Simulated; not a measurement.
# Ge (Germanium, Fd-3m): thermal expansion from first principles, part 2 of 3

Wanted: α(T), C_P(T) and B(T) of Germanium in the quasi-harmonic approximation.

Experimental results on record:
- volume expansion coefficient 16.2 1e-6/K, heat capacity C_P per formula unit 23.3 J/mol/K and bulk modulus 78 GPa near room temperature (given in “High-Throughput Prediction of Finite-Temperature Properties using the Quasi-Harmonic Approximation”, 2016, arXiv:1603.06924)

DFT PBEsol, scalar-relativistic, plane waves, PAW.

So far. Step 2 (Probe on a coarse mesh): The start is under 0.72 GPa at this level and looks like a metal on this mesh. Step 4 (Relaxing to small residual forces and stress): The residual pressure is 0.0019 GPa, small enough for phonons. The relaxed cell has a = 5.676 Å (conventional setting).

## 5. A new level, relaxed again

The functional, the potentials or the cutoff change, so the crystal is relaxed again at the new setting.

Input file input.yaml:

```yaml
crystal:
  lattice:
    - [0.0, 2.8378824038, 2.8378824038]
    - [2.8378824038, 0.0, 2.8378824038]
    - [2.8378824038, 2.8378824038, 0.0]
  atoms:
    - { symbol: Ge, position: [0.0, 0.0, 0.0] }
    - { symbol: Ge, position: [0.25, 0.25, 0.25] }
kpoints:
  mp_grid: { grid: [16, 16, 16] }
hamiltonian:
  xc: pbesol
scf:
  occupations: { method: methfessel_paxton, width: 0.2 }
  lower_state_search: "off"
output:
  forces: true
  stress: true
  eigenvalues: true
basis:
  ecutwfc: 550.0
relax:
  adjacent_minimum: "off"
  f_tol: 0.001
  max_steps: 60
  cell: { stress_tol: 0.01 }
```

Command:

```console
$ dft run input.yaml --threads 8 --pin off --max-ram 16384MiB --backend cpu --events-out ev --progress --plain --runs-dir out
```

Numbers of over 12 decimals in the logs are rounded to 6 here.

The program printed:

```text
[...]
Crystal: 2 atoms, lattice volume = 45.710 Å³
Basis set: ecut = 550 eV, 1363 PW (Γ), exchange–correlation on 64×64×64 points (8 copies of the dense FFT grid, shifted against one another)
Bands: 18, of which v1, the nominal top of the filled ones, is band 14 counted from 1 (13 counted from 0)
Symmetry: 48 space group operations
[...]
k-points: 145 of 4096
[...]
k-point 144: bands = [... 10 lower, -0.4530, -0.4530, 4.4234, 4.4234, 12.5580, 12.5580, 12.9412, 12.9412]
--- Relaxed structure (1 steps of the walk, 1 accepted, 1 SCFs on fresh bases) ---
[...]
cell:  # Å, volume = 45.7102 Å³
    - [0.0, 2.8378824038, 2.8378824038]
    - [2.8378824038, 0.0, 2.8378824038]
    - [2.8378824038, 2.8378824038, 0.0]
  atoms:
    - { symbol: Ge, position: [0.0, 0.0, 0.0] }
    - { symbol: Ge, position: [0.25, 0.25, 0.25] }
[key lines of the parts left out:]
SCF converged after 6 iterations
Free energy (F): -8506.996415 eV
Fermi energy:    8.333593 eV
P = ⅓ Tr σ = 0.0045 GPa (0.045 kbar)
```

It took 3.3 s on 8 threads of Arm Neoverse V1, shared host; peak memory 0.52 GiB.

Little changed from the start: no atom moved by 0.005 Å and no cell edge by 0.1 %.

Numbers from this step:

- pressure: 0.004455 GPa

The residual pressure is 0.0045 GPa, small enough for phonons.

## 6. The quasi-harmonic study

Thermal expansion follows from how the free energy of the vibrations (and of the electrons in a metal) changes with strain, so the program makes strained cells, their phonons and a fit in one run.

input.yaml, the sections that differ from step 5:

```yaml
output:
  eigenvalues: true
phonons:
  method: dfpt
  qmesh: [4, 4, 4]
  temperatures: { t_max: 1200.0, t_step: 50 }
  thermal_expansion: {}
# crystal, kpoints, hamiltonian, scf, basis: as in step 5
# relax: removed
```

The program printed:

```text
[...]
Crystal: 2 atoms, lattice volume = 45.710 Å³
Basis set: ecut = 550 eV, 1363 PW (Γ), exchange–correlation on 64×64×64 points (8 copies of the dense FFT grid, shifted against one another)
Bands: 18, of which v1, the nominal top of the filled ones, is band 14 counted from 1 (13 counted from 0)
Symmetry: 48 space group operations
[...]
k-points: 145 of 4096
[...]
SCF iter   1: F=—  HF=-8506.997826 eV  |F-HF|=—  |Δ(HF+E_count)|=         —  Δρ=2.65e-3  dr2=3.90e-3  ethr=1.77e-3  ⟨swp⟩=5.1  Hψ=11512  notcnv=0
[...]
SCF iter   9: F=-8506.996415 eV  HF=-8506.996415 eV  |F-HF|=1.82e-12  |Δ(HF+E_count)|=   1.70e-9  S|Δr|=    0.00e0  Δρ=9.67e-8  dr2=2.46e-12  ethr=1.00e-12  ⟨swp⟩=4.0  Hψ=13935  notcnv=0
SCF 1 converged in 9 iterations: F = -8506.996415 eV  dr2 = 2.46e-12
[...]
relax step   1: F+E_penalty+E_count = -8506.99641491 eV  Δ(F+E_penalty+E_count) = +0.000e0 eV  max|allowed force component| = 1.041e-17 eV/Å  Δτ_max = 0.0000 Å  (9 SCF iters, accepted)
SCF converged after 9 iterations
[...]
Free energy (F): -8506.996415 eV
[...]
Internal energy: -8506.996549 eV  (E = F + TS)
E sigma→0 (E₀):  -8506.996448 eV
Entropy (-TS):   0.000134 eV (0.067 meV/atom)
Fermi energy:    8.333592 eV
[...]
--- Stress (GPa, compression-positive) ---
        0.004454      -0.000000      -0.000000
       -0.000000       0.004454       0.000000
        0.000000      -0.000000       0.004454
  P = ⅓ Tr σ = 0.0045 GPa (0.045 kbar)
--- Band table (eV; the first three rows and the last of 145) ---
  k-point 0: bands = [... 10 lower, -4.4076, 8.2118, 8.3148, 8.3148, 8.3148, 10.8372, 10.8372, 10.8372]
  k-point 1: bands = [... 10 lower, -4.3601, 7.1366, 8.2172, 8.2172, 9.0663, 10.9672, 10.9672, 11.0324]
  k-point 2: bands = [... 10 lower, -4.2186, 5.9275, 7.9821, 7.9821, 9.2689, 11.2820, 11.2820, 11.7302]
  k-point 144: bands = [... 10 lower, -0.4530, -0.4530, 4.4234, 4.4234, 12.5580, 12.5580, 12.9412, 12.9412]
── thermal expansion: 3 new cells, 3 in all ──
thermal expansion: relaxation of cell 2
thermal expansion: relaxation of cell 3
── thermal expansion: 2 new cells, 5 in all ──
thermal expansion: relaxation of cell 4
thermal expansion: electrons of cell 4
thermal expansion: phonons of cell 4
thermal expansion: relaxation of cell 5
thermal expansion: electrons of cell 1
thermal expansion: electrons of cell 2
thermal expansion: electrons of cell 3
thermal expansion: electrons of cell 5
thermal expansion: phonons of cell 5
── thermal expansion: 5 new cells, 10 in all ──
thermal expansion: relaxation of cell 6
thermal expansion: relaxation of cell 7
thermal expansion: relaxation of cell 8
thermal expansion: relaxation of cell 9
thermal expansion: relaxation of cell 10
thermal expansion: electrons of cell 6
thermal expansion: electrons of cell 7
thermal expansion: electrons of cell 8
thermal expansion: electrons of cell 9
thermal expansion: electrons of cell 10
thermal expansion: phonons of cell 6
thermal expansion: phonons of cell 7
--- Relaxed structure (1 steps of the walk, 1 accepted, 0 SCFs on fresh bases) ---
  F+E_penalty+E_count = -8506.99641491 eV   max|allowed force component| = 1.041e-17 eV/Å
  atoms:
    - { symbol: Ge, position: [0.0, 0.0, 0.0] }
    - { symbol: Ge, position: [0.25, 0.25, 0.25] }
--- Thermal expansion: 10 cells in 3 rounds, 0 GPa ---
  no lower state was looked for at cell 4: scf.lower_state_search: off
  without vibrations: a 4.01352, b 4.01352, c 4.01352 Å, V 45.7154 Å³, B 67.31 GPa
  at 0 K: a 4.01881, b 4.01881, c 4.01881 Å, V 45.8962 Å³, B 66.33 GPa
  zero-point expansion: a +0.132, b +0.132, c +0.132, V +0.396 %
      T/K        a/Å        b/Å        c/Å       V/Å³ | expansion of a, b, c, V (1e-6/K)   | that of V in the mean from 25 °C | C_P, C_V (J/mol K of the cell) | B_T, B_S (GPa)
     0.00    4.01881    4.01881    4.01881    45.8962 |    0.00    0.00    0.00    0.00 |   11.38 |     0.000     0.000 |    66.33    66.33
   150.00    4.01983    4.01983    4.01983    45.9311 |    4.64    4.64    4.64   13.93 |   17.79 |    37.952    37.899 |    65.62    65.71
   298.15    4.02337    4.02337    4.02337    46.0525 |    6.75    6.75    6.75   20.24 |       - |    46.492    46.275 |    64.22    64.52
   400.00    4.02625    4.02625    4.02625    46.1518 |    7.29    7.29    7.29   21.88 |   21.15 |    48.191    47.855 |    63.20    63.65
   550.00    4.03083    4.03083    4.03083    46.3092 |    7.81    7.81    7.81   23.43 |   22.13 |    49.374    48.855 |    61.69    62.35
   700.00    4.03568    4.03568    4.03568    46.4766 |    8.22    8.22    8.22   24.65 |   22.91 |    50.043    49.327 |    60.17    61.04
   850.00    4.04077    4.04077    4.04077    46.6527 |    8.59    8.59    8.59   25.76 |   23.61 |    50.541    49.611 |    58.64    59.74
  1000.00    4.04609    4.04609    4.04609    46.8372 |    8.95    8.95    8.95   26.86 |   24.28 |    50.986    49.823 |    57.10    58.44
  1150.00    4.05164    4.05164    4.05164    47.0302 |    9.33    9.33    9.33   27.98 |   24.92 |    51.427    50.010 |    55.56    57.14
  1200.00    4.05354    4.05354    4.05354    47.0965 |    9.46    9.46    9.46   28.37 |   25.14 |    51.579    50.071 |    55.04    56.70
  the static fit leaves 0.001 meV an atom of the energies and, of the stresses, 0.001 GPa of each cell's largest along a strain (root mean squares over the cells), whose Pulay part it has at -0.004 GPa
  vibrations' free energy: its fit passes through its cells
  the electrons' free energy at temperature is in it; its fit leaves 0.0008 meV an atom at the most
  free energies summed between the sampled wave vectors
  estimated error of the fitted expansion in any direction: up to 0.039e-6/K, at 1200 K, with few degrees of freedom (an estimate, not a bound: it was exceeded on models of known expansion)
  by sums over the sampled wave vectors an expansion of the volume parts by up to 1.03e-6/K
  by a static energy of one degree less an expansion of the volume parts by up to 0.02e-6/K
  no band gap in 3 cells: 5, 7, 10, and one in the others
```

Elapsed: 36 min, on 8 threads; peak memory 10 GiB.

Numbers from this step:

- pressure: 0.004454 GPa
- volume expansion coefficient at 298 K: 20.24 1e-6/K
- C_P at 298 K: 23.25 J/mol-atom/K
- entropy at 298 K: 32.56 J/mol-atom/K
- isothermal bulk modulus at 298 K: 64.22 GPa
- Grüneisen parameter at 298 K: 0.7789
- volume at 298 K: 23.03 Å³/atom
- principal linear expansion coefficients at 298 K: 6.746, 6.746, 6.746 1e-6/K

Strained cells of the study; zero-point energy where phonons were solved; the pressures are stresses at a fixed cutoff and can carry an offset from the finite basis. Expansion cells, by row:

| cell | \|a\| (Å) | \|b\| (Å) | \|c\| (Å) | V (Å³/atom) | E - E_lowest (meV/atom) | pressure, compression positive (GPa) | gap (eV) | zero-point energy (meV/atom) |
| --- | --- | --- | --- | --- | --- | --- | --- | --- |
| 1 | 4.013 | 4.013 | 4.013 | 22.86 | 0 | 0.001 | 1.78e-15 | - |
| 2 | 4.045 | 4.045 | 4.045 | 23.41 | 2.665 | -1.518 | 5.33e-15 | - |
| 3 | 3.982 | 3.982 | 3.982 | 22.32 | 2.81 | 1.698 | 0.1141 | - |
| 4 | 4.014 | 4.014 | 4.014 | 22.86 | 0 | -0.021 | 1.60e-14 | 34.17 |
| 5 | 4.034 | 4.034 | 4.034 | 23.21 | 1.094 | -0.99 | - | 33.6 |
| 6 | 4.049 | 4.049 | 4.049 | 23.46 | 3.202 | -1.656 | 1.07e-14 | 33.19 |
| 7 | 4.066 | 4.066 | 4.066 | 23.77 | 7.074 | -2.398 | - | 32.7 |
| 8 | 3.974 | 3.974 | 3.974 | 22.19 | 4.33 | 2.133 | 0.1664 | - |
| 9 | 3.994 | 3.994 | 3.994 | 22.52 | 1.05 | 1.018 | 0.02948 | - |
| 10 | 4.093 | 4.093 | 4.093 | 24.23 | 15.56 | -3.424 | - | - |

Quasi-harmonic; a, b, c are the run's own cell vectors. Expansion, by row:

| T (K) | a (Å) | b (Å) | c (Å) | alpha (deg) | beta (deg) | gamma (deg) | cell volume (Å³/cell) | alpha_a (1e-6/K) | alpha_b (1e-6/K) | alpha_c (1e-6/K) | alpha_V (1e-6/K) | C_P (J/mol-atom/K) | C_V (J/mol-atom/K) | S (J/mol-atom/K) | B_T (GPa) | B_S (GPa) | Grueneisen | extrapolation | fit error (1e-6/K) |
| --- | --- | --- | --- | --- | --- | --- | --- | --- | --- | --- | --- | --- | --- | --- | --- | --- | --- | --- | --- |
| 0 | 4.019 | 4.019 | 4.019 | 60 | 60 | 60 | 45.9 | 0 | 0 | 0 | 0 | 0 | 0 | 0 | 66.33 | 66.33 | - | 0 | 0 |
| 50 | 4.019 | 4.019 | 4.019 | 60 | 60 | 60 | 45.9 | 0.13 | 0.13 | 0.13 | 0.38 | 6.862 | 6.862 | 3.745 | 66.28 | 66.28 | 0.051 | 0 | 0 |
| 100 | 4.019 | 4.019 | 4.019 | 60 | 60 | 60 | 45.91 | 2.71 | 2.71 | 2.71 | 8.13 | 14.53 | 14.52 | 11 | 66.02 | 66.04 | 0.511 | 0 | 0 |
| 150 | 4.02 | 4.02 | 4.02 | 60 | 60 | 60 | 45.93 | 4.64 | 4.64 | 4.64 | 13.93 | 18.98 | 18.95 | 17.83 | 65.62 | 65.71 | 0.667 | 0 | 0 |
| 200 | 4.021 | 4.021 | 4.021 | 60 | 60 | 60 | 45.97 | 5.71 | 5.71 | 5.71 | 17.14 | 21.26 | 21.21 | 23.64 | 65.16 | 65.33 | 0.729 | 0 | 0 |
| 250 | 4.022 | 4.022 | 4.022 | 60 | 60 | 60 | 46.01 | 6.34 | 6.34 | 6.34 | 19.03 | 22.52 | 22.43 | 28.53 | 64.69 | 64.92 | 0.76 | 0 | 0.01 |
| 298.1 | 4.023 | 4.023 | 4.023 | 60 | 60 | 60 | 46.05 | 6.75 | 6.75 | 6.75 | 20.24 | 23.25 | 23.14 | 32.56 | 64.22 | 64.52 | 0.779 | 0 | 0.01 |
| 300 | 4.023 | 4.023 | 4.023 | 60 | 60 | 60 | 46.05 | 6.76 | 6.76 | 6.76 | 20.28 | 23.27 | 23.16 | 32.71 | 64.2 | 64.5 | 0.78 | 0 | 0.01 |
| 350 | 4.025 | 4.025 | 4.025 | 60 | 60 | 60 | 46.1 | 7.06 | 7.06 | 7.06 | 21.18 | 23.76 | 23.62 | 36.34 | 63.7 | 64.08 | 0.793 | 0 | 0.01 |
| 400 | 4.026 | 4.026 | 4.026 | 60 | 60 | 60 | 46.15 | 7.29 | 7.29 | 7.29 | 21.88 | 24.09 | 23.93 | 39.53 | 63.2 | 63.65 | 0.803 | 0 | 0.01 |
| 450 | 4.028 | 4.028 | 4.028 | 60 | 60 | 60 | 46.2 | 7.49 | 7.49 | 7.49 | 22.47 | 24.34 | 24.14 | 42.38 | 62.7 | 63.21 | 0.812 | 0 | 0.01 |
| 500 | 4.029 | 4.029 | 4.029 | 60 | 60 | 60 | 46.26 | 7.66 | 7.66 | 7.66 | 22.97 | 24.53 | 24.31 | 44.96 | 62.2 | 62.78 | 0.819 | 0 | 0.01 |
| 550 | 4.031 | 4.031 | 4.031 | 60 | 60 | 60 | 46.31 | 7.81 | 7.81 | 7.81 | 23.43 | 24.69 | 24.43 | 47.3 | 61.69 | 62.35 | 0.825 | 0 | 0.01 |
| 600 | 4.032 | 4.032 | 4.032 | 60 | 60 | 60 | 46.36 | 7.95 | 7.95 | 7.95 | 23.86 | 24.81 | 24.52 | 49.46 | 61.18 | 61.91 | 0.831 | 0 | 0.01 |
| 650 | 4.034 | 4.034 | 4.034 | 60 | 60 | 60 | 46.42 | 8.09 | 8.09 | 8.09 | 24.26 | 24.92 | 24.6 | 51.45 | 60.68 | 61.48 | 0.836 | 0 | 0.01 |
| 700 | 4.036 | 4.036 | 4.036 | 60 | 60 | 60 | 46.48 | 8.22 | 8.22 | 8.22 | 24.65 | 25.02 | 24.66 | 53.3 | 60.17 | 61.04 | 0.841 | 0 | 0.01 |
| 750 | 4.037 | 4.037 | 4.037 | 60 | 60 | 60 | 46.53 | 8.34 | 8.34 | 8.34 | 25.03 | 25.11 | 24.72 | 55.03 | 59.66 | 60.61 | 0.846 | 0 | 0.01 |
| 800 | 4.039 | 4.039 | 4.039 | 60 | 60 | 60 | 46.59 | 8.47 | 8.47 | 8.47 | 25.4 | 25.19 | 24.76 | 56.65 | 59.15 | 60.17 | 0.851 | 0 | 0.01 |
| 850 | 4.041 | 4.041 | 4.041 | 60 | 60 | 60 | 46.65 | 8.59 | 8.59 | 8.59 | 25.76 | 25.27 | 24.81 | 58.18 | 58.64 | 59.74 | 0.856 | 0 | 0.01 |
| 900 | 4.043 | 4.043 | 4.043 | 60 | 60 | 60 | 46.71 | 8.71 | 8.71 | 8.71 | 26.13 | 25.35 | 24.84 | 59.63 | 58.13 | 59.3 | 0.86 | 0 | 0.01 |
| 950 | 4.044 | 4.044 | 4.044 | 60 | 60 | 60 | 46.77 | 8.83 | 8.83 | 8.83 | 26.5 | 25.42 | 24.88 | 61 | 57.62 | 58.87 | 0.864 | 0 | 0.01 |
| 1000 | 4.046 | 4.046 | 4.046 | 60 | 60 | 60 | 46.84 | 8.95 | 8.95 | 8.95 | 26.86 | 25.49 | 24.91 | 62.31 | 57.1 | 58.44 | 0.868 | 0 | 0.01 |
| 1050 | 4.048 | 4.048 | 4.048 | 60 | 60 | 60 | 46.9 | 9.08 | 9.08 | 9.08 | 27.23 | 25.57 | 24.94 | 63.55 | 56.59 | 58 | 0.873 | 0 | 0.02 |
| 1100 | 4.05 | 4.05 | 4.05 | 60 | 60 | 60 | 46.96 | 9.2 | 9.2 | 9.2 | 27.61 | 25.64 | 24.97 | 64.74 | 56.08 | 57.57 | 0.877 | 0 | 0.02 |
| 1150 | 4.052 | 4.052 | 4.052 | 60 | 60 | 60 | 47.03 | 9.33 | 9.33 | 9.33 | 27.98 | 25.71 | 25 | 65.89 | 55.56 | 57.14 | 0.881 | 0 | 0.03 |
| 1200 | 4.054 | 4.054 | 4.054 | 60 | 60 | 60 | 47.1 | 9.46 | 9.46 | 9.46 | 28.37 | 25.79 | 25.04 | 66.98 | 55.04 | 56.7 | 0.884 | 0 | 0.04 |

Table of expansion coefficient by temperature; values in 1e-6/K:

| temperature (K) | volume | principal 1 |
| --- | --- | --- |
| 0 | 0 | 0 |
| 50 | 0.38 | 0.13 |
| 100 | 8.13 | 2.71 |
| 200 | 17.1 | 5.71 |
| 250 | 19.0 | 6.34 |
| 298 | 20.2 | 6.75 |
| 300 | 20.3 | 6.76 |
| 350 | 21.2 | 7.06 |
| 450 | 22.5 | 7.49 |
| 500 | 23.0 | 7.66 |
| 550 | 23.4 | 7.81 |
| 600 | 23.9 | 7.95 |
| 650 | 24.3 | 8.09 |
| 700 | 24.6 | 8.22 |
| 800 | 25.4 | 8.47 |
| 850 | 25.8 | 8.59 |
| 900 | 26.1 | 8.71 |
| 950 | 26.5 | 8.83 |
| 1000 | 26.9 | 8.95 |
| 1100 | 27.6 | 9.2 |
| 1150 | 28.0 | 9.33 |
| 1200 | 28.4 | 9.46 |

At 298 K the volume expansion is 20.2 × 10⁻⁶/K and B_T is 64.2 GPa.

[end of part 2 of 3]

[Logs are printed without paths, hosts, clocks, repeated set-up lines and the standing remarks that a program may print on its own settings, such as how far it seeks lower states.]

[Hosts, paths, dates, database ids (printed as entryN), source tags and the programs' standing remarks are cut or masked in the printed files.]

[A step with changed settings may run another functional than the one named; its input shows which.]

[Pressures of single members of a volume series are the stress at the run's cutoff; with an incomplete basis they can lie off −dE/dV of the same runs, and they are not shown converged.]
